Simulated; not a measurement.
In doubt: masses and optical values from hybrid runs of this build are listed as unsure, which bears on the screening that GW takes from such a start.

Rows from a G0W0 calculation on MgIn2O4 (Fd-3m) (G0W0 on HSE06, plane waves, PAW; 4×4×4 mesh, 1019 empty bands, screening to 180 eV), in eV. Spin-orbit coupling is left out.

| row | Σx | Σc | Vxc | Z |
| --- | --- | --- | --- | --- |
| A | -10.39 | -3.19 | -14.01 | 0.85 |
| B | -26.80 | 3.80 | -22.73 | 0.78 |
| C | -26.76 | 3.79 | -22.70 | 0.78 |
| D | -8.90 | -4.06 | -13.42 | 0.85 |

Question: Which rows are filled states and which are empty ones, and how can one tell?

Filled: B and C. Empty: A and D. The sign of Σc tells: for a filled state bare exchange, which holds its interaction with itself, lies below Vxc (Σx − Vxc is -4.1 eV or lower here) and screening gives part back as a positive Σc. For an empty state Σx lies above Vxc (+3.6 eV or more) and the Coulomb hole leaves Σc negative.

Cost of the run (G0W0, HSE06, MgIn2O4, 14 atoms, k-mesh 4×4×4, cutoff 420 eV, 1019 empty bands, screening cutoff 180 eV, contour deformation): 3 min of wall time on 1 × NVIDIA H100 80GB HBM3 (shared by up to 6 runs) with 3 threads of AMD EPYC 7R13 (Zen 3), shared host.

[Runs of the session that timed out or met a known fault of the program may be left out.]

[Cells called generated may have been cut or substituted from an entry of the Crystallography Open Database or the Materials Project.]

[Hosts, paths, dates, database ids (printed as entryN), source tags and the programs' standing remarks are cut or masked in the printed files.]
